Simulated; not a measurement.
# LaTaN2O (C2/m): G0W0 under other settings

A base run on LaTaN2O (C2/m), then changed inputs.

Main program and level: unnamed code; G0W0 on LDA, plane waves, PAW.

Most raw output is cut from this account.

### 1. The structure

Symmetry: C2/m, No. 12, monoclinic system. The conventional cell has a = 7.967 Å, b = 8.071 Å, c = 5.735 Å, α = 90.00°, β = 133.64°, γ = 90.00°. La has 7 N at 2.47 to 3.17 Å and 4 O at 2.60 to 3.24 Å nearest. Ta has 2 O at 2.05 Å and 4 N at 2.08 Å nearest. Nearest to N lie 2 Ta at 2.08 Å and 4 La at 2.71 to 2.97 Å. N has 2 Ta at 2.08 Å and 3 La at 2.47 to 3.17 Å nearest. Nearest to O lie 2 Ta at 2.05 Å and 4 La at 2.60 to 3.24 Å. Farther neighbours and most contacts between anions are not listed.

Structure file:

```xyz
10
Lattice="3.9835 -4.0354 0.0000 3.9835 4.0354 0.0000 -3.9577 0.0000 4.1501" Properties=species:S:1:pos:R:3 pbc="T T T"
La   -0.0179    0.0000    2.1037
La    4.0271    0.0000    2.0464
Ta    1.9917    2.0177    0.0000
Ta    1.9917   -2.0177    0.0000
N     2.0046    2.1694    2.0750
N     2.4690    0.0000    0.1306
N     2.0046   -2.1694    2.0750
N     1.5402    0.0000    4.0194
O     3.9835   -2.5092    0.0000
O     3.9835    2.5092    0.0000
```

The cell and positions are those that the Materials Project relaxed with its own functionals (PBE, PBE+U or r2SCAN), kept fixed. Spin-orbit coupling is left out unless a step names it. The default PAW set here is soft_2. Its files were made with PBE.

### 2. The base run: 2×2×4 mesh, 340 empty bands, screening to 108 eV

Now the one-shot GW correction: screening in the RPA, then the self-energy of the levels asked for.

input.yaml reads:

```yaml
crystal:
  lattice:
    - [3.983451, -4.035399, 0.0]
    - [3.983451, 4.035399, 0.0]
    - [-3.95767, 0.0, 4.150066]
  atoms:
    - { symbol: La, position: [0.249566, 0.249566, 0.506906] }
    - { symbol: La, position: [0.750434, 0.750434, 0.493094] }
    - { symbol: Ta, position: [0.0, 0.5, 0.0] }
    - { symbol: Ta, position: [0.5, 0.0, 0.0] }
    - { symbol: "N", position: [0.2312, 0.7688, 0.5] }
    - { symbol: "N", position: [0.325549, 0.325549, 0.031479] }
    - { symbol: "N", position: [0.7688, 0.2312, 0.5] }
    - { symbol: "N", position: [0.674451, 0.674451, 0.968521] }
    - { symbol: O, position: [0.810894, 0.189106, 0.0] }
    - { symbol: O, position: [0.189106, 0.810894, 0.0] }
kpoints:
  mp_grid: { grid: [2, 2, 4] }
hamiltonian:
  xc: lda
scf:
  occupations: { method: fixed }
gw:
  n_empty_bands: 340
  ecut_chi: 108
  qp_bands: [v3, c3]
  qp_kpoints: band_edges
  screening: { model: contour_deformation }
```

Launch:

```bash
$ dft run input.yaml --threads 3 --pin off --max-ram 92160MiB --backend cuda --events-out ev --progress --plain --runs-dir out --devices 1 --max-vram 13GiB
```

Elapsed: 25 s, on 1 × NVIDIA H100 80GB HBM3 (shared by 6 runs) with 3 threads of AMD EPYC 7R13 (Zen 3), shared host; peak memory 1.4 GiB.

Numbers from this step:

| Property | Result |
| --- | --- |
| bands summed | 380 |
| RPA ε∞ on this mesh (eigenvalues) | 10.79, 22.37, 38.37 |
| plane waves in the screening matrix | 331 |
| q-points in the mesh | 16 |
| G0W0 gap on the mesh | 1.163 eV |
| k of the valence top | 0, 0, 0 |
| k of the conduction bottom | 0, 0, 0 |
| starting gap on the mesh | 0.5385 eV |
| Z at the valence top | 0.7224 |
| Z at the conduction bottom | 0.7563 |
| least direct G0W0 gap on the computed points | 1.163 eV |

The gap on the mesh goes from 0.54 eV to 1.16 eV, a correction of +0.62 eV, though a band edge has moved to another state.

### 3. Variant: norm-conserving files, smooth pair densities

This step: G0W0 on LDA, plane waves, norm-conserving pseudopotentials.

Edit input.yaml of step 2 so:

```diff
@@ -20,2 +20,3 @@
   xc: lda
+  pseudopotentials: { kind: nc }
 scf:
@@ -23,4 +24,4 @@
 gw:
-  n_empty_bands: 340
-  ecut_chi: 108
+  n_empty_bands: 216
+  ecut_chi: 80
   qp_bands: [v3, c3]
@@ -28 +29,2 @@
   screening: { model: contour_deformation }
+  pair_densities: pseudo
```

Launch:

```bash
$ dft run input.yaml --threads 3 --pin off --max-ram 92160MiB --backend cpu --events-out ev --progress --plain --runs-dir out
```

The job ended after 0.06 s (3 threads; peak memory 0.073 GiB).

Against the base:

| setting | base | variant |
| --- | --- | --- |
| files | default PAW | norm-conserving |
| empty bands | 340 | 216 |
| screening cutoff (eV) | 108 | 80 |
| pair densities | - | pseudo |

The input was rejected at the start.

The program's message: “Error: no pseudopotential record for La at <dir> Nothing was run.”

### 4. Variant: accuracy level

This step: G0W0 on LDA, plane waves, PAW.

Edit input.yaml of step 3 so:

```diff
@@ -20,3 +20,2 @@
   xc: lda
-  pseudopotentials: { kind: nc }
 scf:
@@ -24,4 +23,4 @@
 gw:
-  n_empty_bands: 216
-  ecut_chi: 80
+  n_empty_bands: 302
+  ecut_chi: 100
   qp_bands: [v3, c3]
@@ -29,2 +28,2 @@
   screening: { model: contour_deformation }
-  pair_densities: pseudo
+accuracy: low
```

Launch:

```bash
$ dft run input.yaml --threads 3 --pin off --max-ram 92160MiB --backend cuda --events-out ev --progress --plain --runs-dir out --devices 1 --max-vram 13GiB
```

Wall time 16 s (1 × NVIDIA H100 80GB HBM3 (shared by 6 runs) with 3 threads); peak memory 1.4 GiB; 24 s of CPU time.

The G0W0 gap on the mesh is 1.129 eV.

Against the base:

| setting | base | variant |
| --- | --- | --- |
| empty bands | 340 | 302 |
| screening cutoff (eV) | 108 | 100 |
| accuracy | - | low |

| quantity | variant | base |
| --- | --- | --- |
| starting gap on the mesh | 0.538 | 0.538 |
| G0W0 gap on the mesh | 1.129 | 1.163 |
| least direct G0W0 gap on the computed points | 1.129 | 1.163 |
| Z at the valence top | 0.723 | 0.722 |
| Z at the conduction bottom | 0.757 | 0.756 |

### 5. Summary of results

| Item | Value |
| --- | --- |
| base | 1.16 eV, 25 s |
| norm-conserving files, smooth pair densities | refused, 0.06 s |
| accuracy level | 1.13 eV, 16 s |

**Reading.** Norm-conserving files, smooth pair densities: the run ended as refused. Accuracy level: the gap moves by −0.03 eV. The variant differs from the base in empty bands, screening cutoff and accuracy together, so the change can't be laid to one of them. All runs here use a coarse mesh and modest cutoffs; they test settings and are not final values. The 2×2×4 mesh is coarse for this cell (its supercell is 11 Å along the shortest edge). The RPA ε∞ on it, from the LDA start, is 10.79, 22.37 and 38.37; such meshes misread the long-range screening, most where the gap is narrow. Empty 4f levels lie among the conduction bands. Their place in the start is unsure; it enters the screening, and the edge itself where they lie low. The many-body steps are scalar-relativistic: spin-orbit coupling is not in them.

[Paths, hosts, dates, memory and timing lines, banners, echoed tables and standing remarks are left out of the program output.]

[Logs are printed without paths, hosts, clocks, repeated set-up lines and the standing remarks that a program may print on its own settings, such as how far it seeks lower states.]

[Runs of the session that timed out or met a known fault of the program may be left out.]

[Cells called generated may have been cut or substituted from an entry of the Crystallography Open Database or the Materials Project.]

[Hosts, paths, dates, database ids (printed as entryN), source tags and the programs' standing remarks are cut or masked in the printed files.]
